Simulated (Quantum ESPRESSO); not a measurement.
# AlN (F-43m): interpolated phonons against the q mesh, part 4 of 4

How many wavevectors do the phonons of AlN (F-43m) need?

Quantum ESPRESSO 7.5; DFT LDA, scalar-relativistic, plane waves, PseudoDojo norm-conserving pseudopotentials.

So far, highest frequency (cm⁻¹): 906 in steps 7, 13 and 18. The relaxed cell has a = 4.333 Å (conventional setting).

## (19) Density of states, q mesh 2×2×2

Sums over the zone need many more wavevectors than were solved, so the interpolation is sampled on a dense mesh.

The input, matdyn.in:

```
 &input
    asr='simple',
    flfrc='x.fc',
    dos=.true.,
    fldos='x.dos',
    nk1=18,
    nk2=18,
    nk3=18,
    deltaE=1.0,
 /
```

On the command line:

```console
> matdyn.x -in matdyn.in > matdyn.out
```

Numbers of over 12 decimals in the logs are rounded to 6 here.

The program printed:

```text
[banner, memory and clock lines left out]
Program MATDYN v.7.5

 mass for atomic type   1 not given; uses mass from file x.fc
 mass for atomic type   2 not given; uses mass from file x.fc
```

It took 12 s on 1 thread of Intel Xeon Platinum 8375C at 2.90GHz (Ice Lake), shared host.

The phonon density of states has structure finer than the step of the table below, so its rows give means over 25 cm⁻¹, whole bins alone (the curve runs from 0 to 906 cm⁻¹). Peaks (cm⁻¹: height): total 666.0: 0.119, 714.0: 0.0223; Al 336.0: 0.00888, 516.0: 0.0112, 666.0: 0.0347; N 666.0: 0.0842, 714.0: 0.0196.

Tetrahedra. Table of phonon density of states by wavenumber; means over each step; values in 1/cm⁻¹/cell:

| wavenumber (cm⁻¹) | total | Al | N |
| --- | --- | --- | --- |
| 25 | 2.3e-5 | 1.6e-5 | 7.2e-6 |
| 50 | 1.6e-4 | 1.0e-4 | 5.4e-5 |
| 75 | 3.9e-4 | 2.6e-4 | 1.3e-4 |
| 100 | 7.9e-4 | 5.2e-4 | 2.6e-4 |
| 125 | 0.00129 | 8.7e-4 | 4.3e-4 |
| 150 | 0.00199 | 0.00135 | 6.4e-4 |
| 175 | 0.00296 | 0.00202 | 9.4e-4 |
| 200 | 0.00440 | 0.00304 | 0.00136 |
| 225 | 0.00728 | 0.00511 | 0.00217 |
| 250 | 0.00950 | 0.00677 | 0.00272 |
| 275 | 0.0100 | 0.00729 | 0.00273 |
| 300 | 0.0106 | 0.00786 | 0.00270 |
| 325 | 0.0111 | 0.00844 | 0.00262 |
| 350 | 0.00866 | 0.00668 | 0.00198 |
| 375 | 0.00629 | 0.00481 | 0.00149 |
| 400 | 0.00637 | 0.00489 | 0.00148 |
| 425 | 0.00648 | 0.00496 | 0.00152 |
| 450 | 0.00324 | 0.00241 | 8.3e-4 |
| 475 | 0.00362 | 0.00274 | 8.8e-4 |
| 500 | 0.00664 | 0.00553 | 0.00111 |
| 525 | 0.0110 | 0.00982 | 0.00114 |
| 550 | 0.00541 | 0.00496 | 4.5e-4 |
| 575 | 0.00190 | 0.00181 | 9.2e-5 |
| 600 | 1.9e-5 | 1.9e-5 | 2.0e-7 |
| 625 | 0 | 0 | 0 |
| 650 | 0.00747 | 0.00219 | 0.00529 |
| 675 | 0.0709 | 0.0182 | 0.0527 |
| 700 | 0.00679 | 0.00123 | 0.00557 |
| 725 | 0.0135 | 0.00134 | 0.0121 |
| 750 | 0.00694 | 9.6e-4 | 0.00598 |
| 775 | 0.00467 | 9.7e-4 | 0.00369 |
| 800 | 0.00366 | 9.3e-4 | 0.00273 |
| 825 | 0.00292 | 8.3e-4 | 0.00209 |
| 850 | 0.00225 | 7.0e-4 | 0.00155 |
| 875 | 0.00156 | 5.1e-4 | 0.00105 |

## (20) The two compared: q mesh 4x4x4 and q mesh 2x2x2

Worked out from the results:

| Item | Value |
| --- | --- |
| root-mean-square difference on the path | 7.8 cm⁻¹ |
| largest difference on the path | 32.2 cm⁻¹ |

The two runs side by side. Further quantities:

| quantity | q mesh 4x4x4 | q mesh 2x2x2 |
| --- | --- | --- |
| CPU time (s, shared host) | 2000 | 270 |

## (21) Linear response on the mesh, q mesh 3×3×3

Linear response treats each wavevector in the unit cell, with no supercell; the 3×3×3 mesh fixes the range of the force constants to be had.

It starts from a fresh copy of the ground state of step 4.

The input, ph.in:

```
phonons
 &inputph
    prefix='x',
    outdir='./tmp',
    fildyn='x.dyn',
    tr2_ph=1.0d-18,
    epsil=.true.,
    ldisp=.true.,
    nq1=3,
    nq2=3,
    nq3=3,
 /
```

On the command line:

```console
> OMP_NUM_THREADS=1 mpirun -n 4 ph.x -nk 4 -in ph.in > ph.out
```

The program printed:

```text
[banners, grids, parts of the stress and lines that vanish by symmetry left out]
[banner, memory and clock lines left out]
Program PHONON v.7.5

[...]
Exchange-correlation= PW
                           (   1   4   0   0   0   0   0)
[...]
(   4 q-points):
[...]
kinetic-energy cut-off    =      84.0000  Ry
     charge density cut-off    =     336.0000  Ry
     convergence threshold     =      1.0E-18
[...]
Exchange-correlation= PW
                           (   1   4   0   0   0   0   0)
[...]
q = (   0.0000000   0.0000000   0.0000000 )
     25 Sym.Ops. (with q -> -q+G )
     G cutoff =  285.3154  (  14211 G-vectors)     FFT grid: ( 36, 36, 36)
     number of k points=    29
[...]
Mode symmetry, T_d (-43m)  point group:
[...]
Dielectric constant
[...]
End of electric fields calculation
          Dielectric constant in cartesian axis
[...]
Convergence has been achieved
[...]
Convergence has been achieved
[...]
Convergence has been achieved
     Representation #   5 mode #   5
[...]
End of self-consistent calculation
     Convergence has been achieved
     Representation #   6 mode #   6
[...]
End of self-consistent calculation
     Convergence has been achieved
[...]
q = (    0.471404521  -0.000000000   0.471404521 )
[...]
freq (    1) =       8.972993 [THz] =     299.306819 [cm-1]
     freq (    2) =      13.019751 [THz] =     434.292163 [cm-1]
     freq (    3) =      15.294628 [THz] =     510.173866 [cm-1]
     freq (    4) =      19.885091 [THz] =     663.295241 [cm-1]
     freq (    5) =      20.433637 [THz] =     681.592774 [cm-1]
     freq (    6) =      22.155329 [THz] =     739.022244 [cm-1]
[...]
Mode symmetry, C_s (m)     point group:
     freq (   1-   1) =        299.3  [cm-1]   --> A''
     freq (   2-   2) =        434.3  [cm-1]   --> A'
     freq (   3-   3) =        510.2  [cm-1]   --> A'
     freq (   4-   4) =        663.3  [cm-1]   --> A''
     freq (   5-   5) =        681.6  [cm-1]   --> A'
     freq (   6-   6) =        739.0  [cm-1]   --> A'
```

The job ended after 4.6 min (4 MPI ranks; 18 min of CPU time).

Read from the output:

```yaml
lowest_mode_on_the_q_mesh_acoustic_ones_at_the_zone_centre_apart: 199.9 cm⁻¹
```

Frequencies (cm⁻¹) at each irreducible wavevector; negative means imaginary. Frequencies by wavevector:

| q (fractions) | star | mode 1 | mode 2 | mode 3 | mode 4 | mode 5 | mode 6 |
| --- | --- | --- | --- | --- | --- | --- | --- |
| 0 0 0 | 1 | -1.91 | -1.91 | -1.91 | 669.5 | 669.5 | 669.5 |
| 0 0 0.3333 | 8 | 199.9 | 199.9 | 471 | 663.4 | 663.4 | 807.5 |
| 0 0.3333 0.3333 | 6 | 300.1 | 300.1 | 456.4 | 675.3 | 675.3 | 806.6 |
| 0 0.3333 -0.3333 | 12 | 299.3 | 434.3 | 510.2 | 663.3 | 681.6 | 739 |

## (22) Force constants in real space, q mesh 3×3×3

The dynamical matrices of the mesh are Fourier-transformed to force constants in real space, after the long-range dipole part is taken out.

The input, q2r.in:

```
 &input
    fildyn='x.dyn',
    zasr='simple',
    flfrc='x.fc',
 /
```

On the command line:

```console
> q2r.x < q2r.in > q2r.out
```

The program printed:

```text
[banners, grids, parts of the stress and lines that vanish by symmetry left out]
[banner, memory and clock lines left out]
Program Q2R v.7.5

  reading grid info from file x.dyn0

  reading force constants from file x.dyn1
 macroscopic fields = T
   4.50001  -0.00000  -0.00000
  -0.00000   4.50001  -0.00000
[...]
na=            1
[...]
na=            2
[...]
-0.00000  -2.53146  -0.00000
  -0.00000  -0.00000  -2.53146
  alpha Ewald:   0.849153
  nqs=            1
 q=   0.00000000  0.00000000  0.00000000
  reading force constants from file x.dyn2
  alpha Ewald:   0.849153
  nqs=            8
 q=  -0.23570226  0.23570226 -0.23570226
[...]
reading force constants from file x.dyn3
  alpha Ewald:   0.849153
  nqs=            6
[...]
reading force constants from file x.dyn4
  alpha Ewald:   0.849153
  nqs=           12
[...]
q=  -0.00000000  0.47140452  0.47140452
 q=   0.00000000  0.47140452 -0.47140452

      q-space grid ok, #points =   27

      fft-check success (sum of imaginary terms < 10^-12)
```

Wall time 0.59 s (1 thread).

## (23) Dispersion, q mesh 3×3×3

From the force constants any wavevector is cheap; points of the mesh come back as solved, but for the sum rule and, in polar crystals, the LO-TO term at Γ; the rest is interpolation.

The input, matdyn.in:

```
 &input
    asr='simple',
    flfrc='x.fc',
    flfrq='x.freq',
    flvec='x.modes',
    q_in_band_form=.true.,
    q_in_cryst_coord=.true.,
 /
8
  0.0000000   0.0000000   0.0000000  12  ! GAMMA
  0.0000000   0.5000000   0.5000000  12  ! X
  0.0000000   0.6250000   0.3750000   1  ! U
 -0.3750000   0.3750000  -0.0000000  12  ! K
  0.0000000   0.0000000   0.0000000  12  ! GAMMA
  0.0000000   0.5000000  -0.0000000  12  ! L
 -0.2500000   0.5000000   0.2500000  12  ! W
  0.0000000   0.5000000   0.5000000   1  ! X
```

On the command line:

```console
> matdyn.x -in matdyn.in > matdyn.out
```

The program printed:

```text
[banner, memory and clock lines left out]
Program MATDYN v.7.5

 mass for atomic type   1 not given; uses mass from file x.fc
 mass for atomic type   2 not given; uses mass from file x.fc
```

Run time: 0.58 s. Hardware: 1 thread.

Matdyn.x, sum rule simple. Phonon branches along the path, in cm⁻¹:

| point | branch 1 | branch 2 | branch 3 | branch 4 | branch 5 | branch 6 |
| --- | --- | --- | --- | --- | --- | --- |
| Γ | 0 | 0 | 0 | 670 | 670 | 906 |
| halfway | 241 | 241 | 351 | 672 | 672 | 844 |
| X | 353 | 353 | 584 | 678 | 678 | 744 |
| halfway | 346 | 377 | 569 | 675 | 681 | 740 |
| U | 323 | 423 | 533 | 667 | 681 | 738 |
| jump to K | 323 | 423 | 533 | 667 | 681 | 738 |
| halfway | 173 | 290 | 384 | 665 | 683 | 818 |
| Γ | 0 | 0 | 0 | 670 | 670 | 906 |
| halfway | 160 | 160 | 372 | 667 | 667 | 847 |
| L | 236 | 236 | 581 | 659 | 659 | 745 |
| halfway | 288 | 357 | 541 | 665 | 680 | 738 |
| W | 380 | 402 | 522 | 671 | 683 | 731 |
| halfway | 366 | 374 | 556 | 675 | 681 | 737 |
| X | 353 | 353 | 584 | 678 | 678 | 744 |

The phonon branches as a text plot (rows in cm⁻¹):

```
    887 |*****                     ********
    850 |     **                 **        **
    812 |       **              *            **
    774 |         **          **               **
    736 |           **********                   ****************
    699 |              **********                         *****
    661 |********************************************************
    623 |
    585 |           ****                         ****          **
    548 |          *    **                      *    **     ***
    510 |         *       ***                  *       *****
    472 |        *           **               *
    434 |                ****  *             *
    397 |       *       *    *  *                      *******
    359 |      *    *****     *             *         *  *  *****
    321 |         **     ***   * *         *         * **
    283 |     * **          *   * *                 ***
    245 |    * *             **  *        *     *****
    208 |     *                *  **     *    **
    170 |   **                  *  *        **
    132 |  **                    *  *   *  *
     94 |  *                      ***    **
     57 | *                         *** *
     19 |*                           ***
         Γ           X  U|K            Γ         L        W     X
```

## (24) Sums over the zone, q mesh 3×3×3

Sums over the zone need many more wavevectors than were solved, so the interpolation is sampled on a dense mesh.

The input, matdyn.in:

```
 &input
    asr='simple',
    flfrc='x.fc',
    dos=.true.,
    fldos='x.dos',
    nk1=18,
    nk2=18,
    nk3=18,
    deltaE=1.0,
 /
```

On the command line:

```console
> matdyn.x -in matdyn.in > matdyn.out
```

The program printed:

```text
[banner, memory and clock lines left out]
Program MATDYN v.7.5

 mass for atomic type   1 not given; uses mass from file x.fc
 mass for atomic type   2 not given; uses mass from file x.fc
```

It took 12 s on 1 thread.

This step gave:

- zero-point energy per atom: 98.51 meV
- heat capacity at 300 K: 14.97 J/(mol atoms K)
- vibrational entropy at 300 K: 10.13 J/(mol atoms K)

The phonon density of states has structure finer than the step of the table below, so its rows give means over 25 cm⁻¹, whole bins alone (the curve runs from 0 to 906 cm⁻¹). Peaks (cm⁻¹: height): total 522.0: 0.0163, 672.0: 0.0879, 684.0: 0.0721, 738.0: 0.0314; Al 348.0: 0.00921, 522.0: 0.0151, 672.0: 0.0224, 738.0: 0.00277; N 672.0: 0.0656, 684.0: 0.0583, 738.0: 0.0286.

Tetrahedra. Table of phonon density of states by wavenumber; means over each step; values in 1/cm⁻¹/cell:

| wavenumber (cm⁻¹) | total | Al | N |
| --- | --- | --- | --- |
| 25 | 2.5e-5 | 1.6e-5 | 8.7e-6 |
| 50 | 1.8e-4 | 1.2e-4 | 6.0e-5 |
| 75 | 4.5e-4 | 3.0e-4 | 1.5e-4 |
| 100 | 8.6e-4 | 5.7e-4 | 2.9e-4 |
| 125 | 0.00137 | 9.2e-4 | 4.6e-4 |
| 150 | 0.00207 | 0.00139 | 6.8e-4 |
| 175 | 0.00296 | 0.00201 | 9.5e-4 |
| 200 | 0.00423 | 0.00291 | 0.00132 |
| 225 | 0.00648 | 0.00454 | 0.00194 |
| 250 | 0.00937 | 0.00670 | 0.00267 |
| 275 | 0.00985 | 0.00720 | 0.00266 |
| 300 | 0.0103 | 0.00775 | 0.00259 |
| 325 | 0.0108 | 0.00838 | 0.00247 |
| 350 | 0.0106 | 0.00847 | 0.00217 |
| 375 | 0.00767 | 0.00615 | 0.00152 |
| 400 | 0.00785 | 0.00637 | 0.00148 |
| 425 | 0.00406 | 0.00321 | 8.5e-4 |
| 450 | 0.00262 | 0.00194 | 6.8e-4 |
| 475 | 0.00364 | 0.00282 | 8.2e-4 |
| 500 | 0.00624 | 0.00526 | 9.8e-4 |
| 525 | 0.0120 | 0.0111 | 9.5e-4 |
| 550 | 0.00501 | 0.00470 | 3.1e-4 |
| 575 | 0.00123 | 0.00118 | 4.3e-5 |
| 600 | 5.0e-7 | 5.0e-7 | 0 |
| 625 | 0 | 0 | 0 |
| 650 | 0.00754 | 0.00213 | 0.00541 |
| 675 | 0.0649 | 0.0156 | 0.0492 |
| 700 | 0.00702 | 0.00149 | 0.00554 |
| 725 | 0.00454 | 4.0e-4 | 0.00413 |
| 750 | 0.0169 | 0.00156 | 0.0153 |
| 775 | 0.00633 | 0.00113 | 0.00519 |
| 800 | 0.00436 | 0.00107 | 0.00329 |
| 825 | 0.00329 | 9.5e-4 | 0.00234 |
| 850 | 0.00243 | 7.7e-4 | 0.00166 |
| 875 | 0.00162 | 5.4e-4 | 0.00108 |

## (25) Side by side: q mesh 4x4x4 and q mesh 3x3x3

Worked out from the results:

| Property | Result |
| --- | --- |
| root-mean-square difference on the path | 6 cm⁻¹ |
| largest difference on the path | 20.8 cm⁻¹ |

The two runs side by side. Further quantities:

| quantity | q mesh 4x4x4 | q mesh 3x3x3 |
| --- | --- | --- |
| CPU time (s, shared host) | 2000 | 1100 |

## (26) Results

```
space group after relaxation                                       : F-43m
volume per atom                                                    : 10.2 Å³
gap on the k-mesh                                                  : 3.27 eV
highest optical zone-centre mode (no LO-TO term)                   : 669.5 cm⁻¹
highest mode moved by the LO-TO term                               : 906.3 cm⁻¹
mean high-frequency dielectric constant                            : 4.5
largest Born charge in size (third of the trace)                   : 2.53 e
mean static dielectric constant                                    : 8.25
q mesh                                                             : 4×4×4
lowest mode on the q mesh (acoustic ones at the zone centre apart) : 165.4 cm⁻¹
zero-point energy per atom                                         : 98.7 meV
heat capacity at 300 K                                             : 15.0 J/(mol atoms K)
vibrational entropy at 300 K                                       : 10.0 J/(mol atoms K)
imaginary modes on the q mesh                                      : none
```

In words: On the path the q mesh 1x1x1 and the q mesh 4x4x4 part by 86.5 cm⁻¹ in the root mean square and 250 cm⁻¹ at most; the first costs 4 % of the second's CPU time. On the path the q mesh 2x2x2 and the q mesh 4x4x4 part by 7.8 cm⁻¹ in the root mean square and 32 cm⁻¹ at most; the first costs 14 % of the second's CPU time. On the path the q mesh 3x3x3 and the q mesh 4x4x4 part by 6.0 cm⁻¹ in the root mean square and 21 cm⁻¹ at most; the first costs 55 % of the second's CPU time. The two densest meshes still part, so the bands between solved points are not converged. Each mesh is exact only on its own points: even meshes hold the zone-boundary points at one half, odd ones interpolate them. AlN (F-43m) is dynamically stable on the 4×4×4 mesh; its spectrum reaches 906 cm⁻¹. At the LDA level the optical modes of AlN (F-43m) at the zone centre (no LO-TO term) lie at 670 cm⁻¹. Along the directions run, the highest mode that the macroscopic field moves lies at 906 cm⁻¹. Lattice motion raises the mean dielectric constant from 4.5 to 8.247. The Born charge of Al is 2.528 e against a formal charge of +3, somewhat under it. The Lyddane-Sachs-Teller relation holds: (ωLO/ωTO)² is 1.83 and ε₀/ε∞ is 1.83. These are harmonic frequencies at zero temperature: anharmonic shifts and linewidths and thermal expansion are left out. The structure comes from a database and need not be the phase that is stable at ambient conditions.

[Host names and launcher messages were left out of these logs when they were recorded.]

[Logs are printed without paths, hosts, clocks, repeated set-up lines and the standing remarks that a program may print on its own settings, such as how far it seeks lower states.]

[Hosts, paths, dates, database ids (printed as entryN), source tags and the programs' standing remarks are cut or masked in the printed files.]
